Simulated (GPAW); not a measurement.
# Te K-edge XANES of Te on a Se site in TiSe

What would an atomic-resolution core-loss or X-ray measurement see at and around this defect? System: Te on a Se site in TiSe.

Program: GPAW 26.7.0. Level of theory: X-ray absorption from dipole matrix elements to empty bands, plane-wave PAW PBE. Results are calculated unless marked as measured.

## 1. Starting point

The cell holds 16 atoms: 1 Te, 7 Se and 8 Ti. Cell: a = 7.118 Å, b = 7.118 Å, c = 7.166 Å, α = 104.4°, β = 119.8°, γ = 60.0°. It derives from TiSe. Te on a Se site, neutral, in a 16-site supercell of TiSe.

## 2. Relaxation

The cell was built by hand, so its atoms are relaxed first: near-edge features follow bond lengths closely.

Input file relax.py:

```python
import numpy as np
from ase import Atoms
from ase.parallel import parprint, paropen
from gpaw import GPAW, PW, FermiDirac, Mixer, MixerDif, setup_paths
from ase.optimize import BFGS

atoms = Atoms('TeSe7Ti8',
    cell=[[7.118, 0, 0],
     [3.559, -6.16436882, 0],
     [-3.559, 0, -6.22]],
    scaled_positions=[[0.9619501, 0.8332151, 0.2564527],
     [0.9583333, 0.3333333, 0.25],
     [0.4583333, 0.8333333, 0.25],
     [0.4583333, 0.3333333, 0.25],
     [0.0416667, 0.6666667, 0.75],
     [0.0416667, 0.1666667, 0.75],
     [0.5416667, 0.6666667, 0.75],
     [0.5416667, 0.1666667, 0.75],
     [0.7519277, 0.0006407, 0.5038901],
     [0.75, 0.5, 0.5],
     [0.249223, 0.0020929, 0.4985604],
     [0.2437151, 0.5051192, 0.496376],
     [0.9968632, 0.9984562, 0.9976263],
     [0.9940128, 0.5004412, 0.9937512],
     [0.5032167, 0.9963317, 0.9977561],
     [0.5, 0.5, 0]],
    pbc=True)
atoms.calc = GPAW(legacy_gpaw=True, mode=PW(400, force_complex_dtype=True), xc='PBE', setups={},
    kpts={'size': (3, 3, 3), 'gamma': True}, occupations=FermiDirac(0.08),
    charge=0, mixer=Mixer(0.1, 5, 50), maxiter=150,
    convergence={'density': 0.0001, 'eigenstates': 1e-6}, txt='relax.txt')
steps = []
opt = BFGS(atoms, logfile='-')
opt.attach(lambda: steps.append([atoms.get_potential_energy(), float(np.linalg.norm(atoms.get_forces(), axis=1).max())]))
done = opt.run(fmax=0.06, steps=35)
out = dict(done=bool(done), steps=steps, frac=atoms.get_scaled_positions().tolist())
import json
with paropen('out.json', 'w') as f:
    json.dump(out, f)
```

Launch:

```bash
$ OMP_NUM_THREADS=1 mpirun -n 4 gpaw python relax.py
```

Numbers of over 12 decimals in the logs are rounded to 6 here.

Log:

```text
Input parameters:
  convergence: {density: 0.0001,
                eigenstates: 1e-06}
  kpts: {gamma: True,
         size: (3, 3, 3)}
  maxiter: 150
  mixer: {backend: pulay,
          beta: 0.1,
          method: separate,
          nmaxold: 5,
          weight: 50}
  mode: {ecut: 400.0,
         force_complex_dtype: True,
         name: pw}
  occupations: {fixmagmom: False,
                name: fermi-dirac,
[...]
Forces in eV/Ang:
[...]
14 Ti   -0.00125    0.01745    0.00750
 15 Ti   -0.00038   -0.03611   -0.01449
Step     Time          Energy          fmax
BFGS:    0 21:55:32      -95.187725        1.823245
BFGS:    1 21:56:49      -95.302073        1.414142
BFGS:    2 21:58:38      -95.574418        0.700230
BFGS:    3 21:59:59      -95.625372        0.830774
[...]
BFGS:   15 22:14:23      -96.070907        0.075529
BFGS:   16 22:14:59      -96.071187        0.052836
[key lines of the parts left out:]
Converged after 5 iterations.
Dipole moment: (-13.218280, 7.549370, -5.412265) |e|*Ang
Free energy:    -96.071187
Fermi level: 10.54016
```

Wall time 22 min (4 MPI ranks of Intel Xeon Platinum 8259CL at 2.50GHz (Skylake/Cascade Lake), shared host); peak memory 0.38 GiB; 88 min of CPU time.

In 16 steps the energy fell by 904 meV (energies extrapolated to zero smearing) and the largest force to 0.053 eV/Å. Atom 15 (Ti; the text counts from 1, the script from 0) is among those that moved most, by 0.31 Å.

## 3. Ground state of the crystal

A plain self-consistent run shows whether there is a gap, which decides the set-up of the core-hole run.

Input file scf.py:

```python
import numpy as np
from ase import Atoms
from ase.parallel import parprint, paropen
from gpaw import GPAW, PW, FermiDirac, Mixer, MixerDif, setup_paths
from gpaw.test import gen
setup_paths.insert(0, '.')
gen('Te', name='nch1s', xcname='PBE', corehole=(1, 0, 0), write_xml=True)
from gpaw.mpi import world
world.barrier()

atoms = Atoms('TeSe7Ti8',
    cell=[[7.118, 0, 0],
     [3.559, -6.16436882, 0],
     [-3.559, 0, -6.22]],
    scaled_positions=[[0.9595895, 0.8322799, 0.2518846],
     [0.9570063, 0.3339971, 0.2476834],
     [0.4609391, 0.8295963, 0.2518759],
     [0.4557629, 0.333924, 0.2474868],
     [0.0400015, 0.6678537, 0.7483792],
     [0.0238863, 0.1656916, 0.7137533],
     [0.5393261, 0.6678644, 0.7468122],
     [0.5620761, 0.1654113, 0.7898192],
     [0.7076538, 0.0138933, 0.5071391],
     [0.7431841, 0.5146027, 0.4998884],
     [0.2848337, 0.0146411, 0.5068411],
     [0.2733774, 0.4606508, 0.5091275],
     [0.0317334, 0.0079416, 0.9928711],
     [0.0104339, 0.466477, 0.9896248],
     [0.4533121, 0.0068335, 0.992551],
     [0.489121, 0.5216169, 0.9983888]],
    pbc=True)
atoms.calc = calc = GPAW(legacy_gpaw=True, mode=PW(400, force_complex_dtype=True), xc='PBE', setups={0: 'nch1s'},
    kpts={'size': (3, 3, 3), 'gamma': True}, occupations=FermiDirac(0.05),
    charge=0, mixer=Mixer(0.1, 5, 50), maxiter=150,
    convergence={'density': 0.0001, 'eigenstates': 1e-6}, txt='scf.txt')
energy = atoms.get_potential_energy() + calc.get_reference_energy()
ef = calc.get_fermi_level()
out = dict(energy=energy, fermi=ef, forces=atoms.get_forces().tolist())
parprint(f'all-electron energy {energy:.4f} eV, Fermi level {ef:.4f} eV')
ev = np.array([[calc.get_eigenvalues(k, s) for k in range(len(calc.get_ibz_k_points()))] for s in range(calc.get_number_of_spins())])
out['homo'], out['lumo'], out['counts'] = ev[ev < ef].max(), ev[ev > ef].min(), sorted(set((ev < ef).sum((0, 2)).tolist()))
out['filled'] = (ev[:, 0] < ef).sum(1).tolist()
import json
with paropen('out.json', 'w') as f:
    json.dump(out, f)
```

Launch:

```bash
$ OMP_NUM_THREADS=1 mpirun -n 4 gpaw python scf.py
```

Log:

```text
Input parameters:
  convergence: {density: 0.0001,
                eigenstates: 1e-06}
  kpts: {gamma: True,
         size: (3, 3, 3)}
  maxiter: 150
  mixer: {backend: pulay,
          beta: 0.1,
          method: separate,
          nmaxold: 5,
          weight: 50}
  mode: {ecut: 400.0,
         force_complex_dtype: True,
         name: pw}
  occupations: {fixmagmom: False,
                name: fermi-dirac,
                width: 0.05}
  setups: {0: nch1s}
  xc: PBE

Initialize ...

[... PAW data sets ...]

Reference energy: -833307.524085  # eV

Spin-paired calculation

[... convergence settings ...]
Symmetries present (total): 1
  [... symmetry matrices ...]

27 k-points: 3 x 3 x 3 Monkhorst-Pack grid
14 k-points in the irreducible part of the Brillouin zone
       k-points in crystal coordinates                weights
   0:     0.00000000    0.00000000    0.00000000          1/27
   1:     0.00000000    0.00000000    0.33333333          2/27
   2:     0.00000000    0.33333333   -0.33333333          2/27
   3:     0.00000000    0.33333333    0.00000000          2/27
   4:     0.00000000    0.33333333    0.33333333          2/27
   5:     0.33333333   -0.33333333   -0.33333333          2/27
   6:     0.33333333   -0.33333333    0.00000000          2/27
   7:     0.33333333   -0.33333333    0.33333333          2/27
   8:     0.33333333    0.00000000   -0.33333333          2/27
   9:     0.33333333    0.00000000    0.00000000          2/27
          ...
  13:     0.33333333    0.33333333    0.33333333          2/27

Wave functions: Plane wave expansion
  Cutoff energy: 400.000 eV
  Number of coefficients (min, max): 4948, 4999
  Pulay-stress correction: 0.000000 eV/Ang^3 (de/decut=0.000000)
  Using FFTW library
  Wavefunction extrapolation:
    Improved wavefunction reuse through dual PAW basis

Occupation numbers: Fermi-Dirac:
  width: 0.0500  # eV

Eigensolver
   Davidson(niter=2)

Densities:
  Coarse grid: 35*35*35 grid
  Fine grid: 70*70*70 grid
  Total Charge: 0.000000

Density mixing:
  Method: separate
  Backend: pulay
  Linear mixing parameter: 0.1
  old densities: 5
  Width of damping distribution: 1.1
  Damping of long wavelength oscillations: 50

[... Hamiltonian set-up ...]
Number of atoms: 16
Number of atomic orbitals: 136
Number of bands in calculation: 91
Number of valence electrons: 144
Bands to converge: occupied

... initialized

Initializing position-dependent things.

Density initialized from atomic densities
Creating initial wave functions:
  91 bands from LCAO basis set

                          Se       Se
                   Ti      Ti
                             Se      Te
              Se     Ti       Ti
                      Se
           Ti     Ti     Se
                Se
            Ti       Ti

Atomic positions and initial magnetic moments

Positions:
   0 Te     8.895985   -5.130480   -1.566722    ( 0.0000,  0.0000,  0.0000)
   1 Se     7.119161   -2.058881   -1.540591    ( 0.0000,  0.0000,  0.0000)
   2 Se     5.337071   -5.113938   -1.566668    ( 0.0000,  0.0000,  0.0000)
   3 Se     3.551750   -2.058431   -1.539368    ( 0.0000,  0.0000,  0.0000)
   4 Se    -0.001860   -4.116897   -4.654919    ( 0.0000,  0.0000,  0.0000)
   5 Se    -1.780529   -1.021384   -4.439546    ( 0.0000,  0.0000,  0.0000)
   6 Se     3.557948   -4.116962   -4.645172    ( 0.0000,  0.0000,  0.0000)
[...]
13 Ti    -1.787615   -2.875536   -6.155466    ( 0.0000,  0.0000,  0.0000)
  14 Ti    -0.281493   -0.042124   -6.173667    ( 0.0000,  0.0000,  0.0000)
  15 Ti     1.784732   -3.215439   -6.209978    ( 0.0000,  0.0000,  0.0000)

Unit cell:
           periodic     x           y           z      points  spacing
  1. axis:    yes    7.118000    0.000000    0.000000    35     0.1578
  2. axis:    yes    3.559000   -6.164369    0.000000    35     0.1761
  3. axis:    yes   -3.559000    0.000000   -6.220000    35     0.1777

  Lengths:   7.118000   7.118000   7.166232
  Angles:  104.377966 119.777607  60.000000

Effective grid spacing dv^(1/3) = 0.1853

iter:   1   -96.347133
iter:   2   -96.434847   -0.80  -1.39
iter:   3   -96.232396   -1.84  -1.44
iter:   4   -95.946079   -1.77  -1.50
iter:   5   -95.954240   -1.74  -1.67
iter:   6   -95.958736c  -2.61  -1.91
iter:   7   -95.919278c  -2.59  -2.00
iter:   8   -95.938039c  -2.41  -2.14
iter:   9   -95.929735c  -3.35  -2.47
iter:  10   -95.929133c  -3.04  -2.61
iter:  11   -95.927461c  -3.87  -2.70
iter:  12   -95.926899c  -3.62  -2.80
[...]
iter:  16   -95.925332c  -5.97  -3.56
iter:  17   -95.925338c  -5.43  -3.64
iter:  18   -95.925339c  -5.92  -3.84
iter:  19   -95.925325c  -6.40c -3.94
iter:  20   -95.925321c  -6.43c -4.17c

Converged after 20 iterations.

Dipole moment: (-13.218131, 7.550885, -5.416088) |e|*Ang

Energy contributions relative to reference atoms: (reference = -833307.524085)

Kinetic:       +184.051525
Potential:     -159.588868
External:        +0.000000
XC:            -119.997566
Entropy (-ST):   -0.111596
Local:           -0.334613
SIC:             +0.000000
--------------------------
Free energy:    -95.981118
Extrapolated:   -95.925321

Showing only first 2 kpts
 Kpt  Band  Eigenvalues  Occupancy
  0    70     10.21442    1.99710
  0    71     10.22201    1.99663
  0    72     10.28451    1.98828
  0    73     10.33002    1.97112

  1    70     10.25517    1.99346
  1    71     10.49563    1.42644
  1    72     10.57349    0.68774
  1    73     10.86382    0.00315

Fermi level: 10.54119

No gap
No difference between direct/indirect transitions

Forces in eV/Ang:
  0 Te   -0.00335    0.01134   -0.00867
  1 Se   -0.00252    0.01265    0.01167
  2 Se   -0.00074   -0.00664   -0.02066
  3 Se    0.00945    0.01571    0.01213
  4 Se    0.00428    0.00699    0.01165
  5 Se   -0.00131    0.00192   -0.05036
  6 Se   -0.00457    0.00817    0.00553
[...]
13 Ti    0.00265   -0.00089   -0.01904
 14 Ti   -0.02701    0.02000   -0.00423
 15 Ti   -0.00085   -0.03787   -0.02079
Scalar-relativistic atomic PBE calculation for Te (Tellurium, Z=52)
Core hole in 1s state (1s occupation: 2.0)
750 radial gridpoints.
|------------------------------------------------|
|------------------------------------------------|
[... the atom generator's iteration count ...]

Energy contributions:
-------------------------
Kinetic:    +7108.250787
XC:          -175.472212
Potential: -13723.711045
-------------------------
Total:      -6790.932470

state      eigenvalue         ekin         rmax
-----------------------------------------------
1s^2.0 : -1160.814298  1480.750456        0.018
2s^2.0 :  -178.080016   309.379001        0.101
2p^6.0 :  -160.017845   291.944121        0.081
3s^2.0 :   -35.440441    89.454795        0.293
3p^6.0 :   -29.546334    82.849566        0.286
3d^10.0:   -20.582915    75.521181        0.238
4s^2.0 :    -6.034797    24.833656        0.701
4p^6.0 :    -4.205216    21.277200        0.738
4d^10.0:    -1.530975    15.102676        0.811
5s^2.0 :    -0.554494     3.827682        1.795
5p^4.0 :    -0.218855     2.273928        2.171
-----------------------------------------------
(units: Bohr and Hartree)

Generating PAW setup
Kinetic energy of the core from tauc = 7310.467156875816
Cutoffs:
rc(s)=2.230
rc(p)=2.260
rc(d)=2.340
rc(vbar)=2.160
rc(comp)=2.160
rc(nct)=2.340

Kinetic energy of the core states: 7091.499712
Charge: 0.0
Core electrons: 46.0
Valence electrons: 6.0
Pseudo-core charge: 1.877763
Shape function alpha=2.143
Pseudo-electron charge 8.550409
state    eigenvalue         norm
--------------------------------
5s(2) :    -0.554494     1.250797
*s    :     0.445506
5p(4) :    -0.218855     1.042763
*p    :     0.781145
*d    :     0.000000
--------------------------------

Diagonalizing with gridspacing h=0.050

state   all-electron     PAW
-------------------------------
5s:      -0.554494    -0.557554
5p:      -0.218855    -0.220050
*d:                    0.032254
*f:                    0.070321
-------------------------------
all-electron energy -833403.4494 eV, Fermi level 10.5412 eV
```

It took 2.2 min on 4 MPI ranks; peak memory 0.35 GiB; 8.9 min of CPU time.

The mesh shows no gap, so the system is treated as a metal and the core electron is put at the Fermi level (neutral cell).

## 4. Cell without a hole, the energy reference

The photon energy needs a difference of total energies, so the cell and mesh of the coming hole run are first run without a hole.

scf.py, as its differences from that of step 3:

```diff
@@ -32,3 +32,3 @@
 atoms.calc = calc = GPAW(legacy_gpaw=True, mode=PW(400, force_complex_dtype=True), xc='PBE', setups={0: 'nch1s'},
-    kpts={'size': (3, 3, 3), 'gamma': True}, occupations=FermiDirac(0.05),
+    kpts={'size': (3, 3, 3), 'gamma': True}, occupations=FermiDirac(0.1),
     charge=0, mixer=Mixer(0.1, 5, 50), maxiter=150,
```

Log:

```text
Input parameters:
  convergence: {density: 0.0001,
                eigenstates: 1e-06}
  kpts: {gamma: True,
         size: (3, 3, 3)}
  maxiter: 150
  mixer: {backend: pulay,
          beta: 0.1,
          method: separate,
          nmaxold: 5,
          weight: 50}
  mode: {ecut: 400.0,
         force_complex_dtype: True,
         name: pw}
  occupations: {fixmagmom: False,
                name: fermi-dirac,
[...]
5s(2) :    -0.554494     1.250797
*s    :     0.445506
5p(4) :    -0.218855     1.042763
*p    :     0.781145
*d    :     0.000000
--------------------------------

Diagonalizing with gridspacing h=0.050

state   all-electron     PAW
-------------------------------
5s:      -0.554494    -0.557554
5p:      -0.218855    -0.220050
*d:                    0.032254
*f:                    0.070321
-------------------------------
all-electron energy -833403.4480 eV, Fermi level 10.5411 eV
[key lines of the parts left out:]
Converged after 19 iterations.
Dipole moment: (-13.217001, 7.546953, -5.411649) |e|*Ang
Free energy:    -96.151919
Fermi level: 10.54114
```

Wall time 2.2 min (4 MPI ranks); peak memory 0.35 GiB; 8.8 min of CPU time.

Reference energy: -833403.448 eV with the cores included.

(Continued in part 2 of 3.)

[Banner, clock and machine lines of the logs are left out without a mark of their own.]

[Logs are printed without paths, hosts, clocks, repeated set-up lines and the standing remarks that a program may print on its own settings, such as how far it seeks lower states.]

[Hosts, paths, dates, database ids (printed as entryN), source tags and the programs' standing remarks are cut or masked in the printed files.]

[Lists of maxima count a maximum above −3 eV only where it reaches 4 % of the highest in the window and stands out from its surroundings by 2 % of it (1.5 % where it reaches 55 %); shoulders and weaker maxima are passed over, and of the rest the first, up to two pre-edge ones and the few strongest are named.]
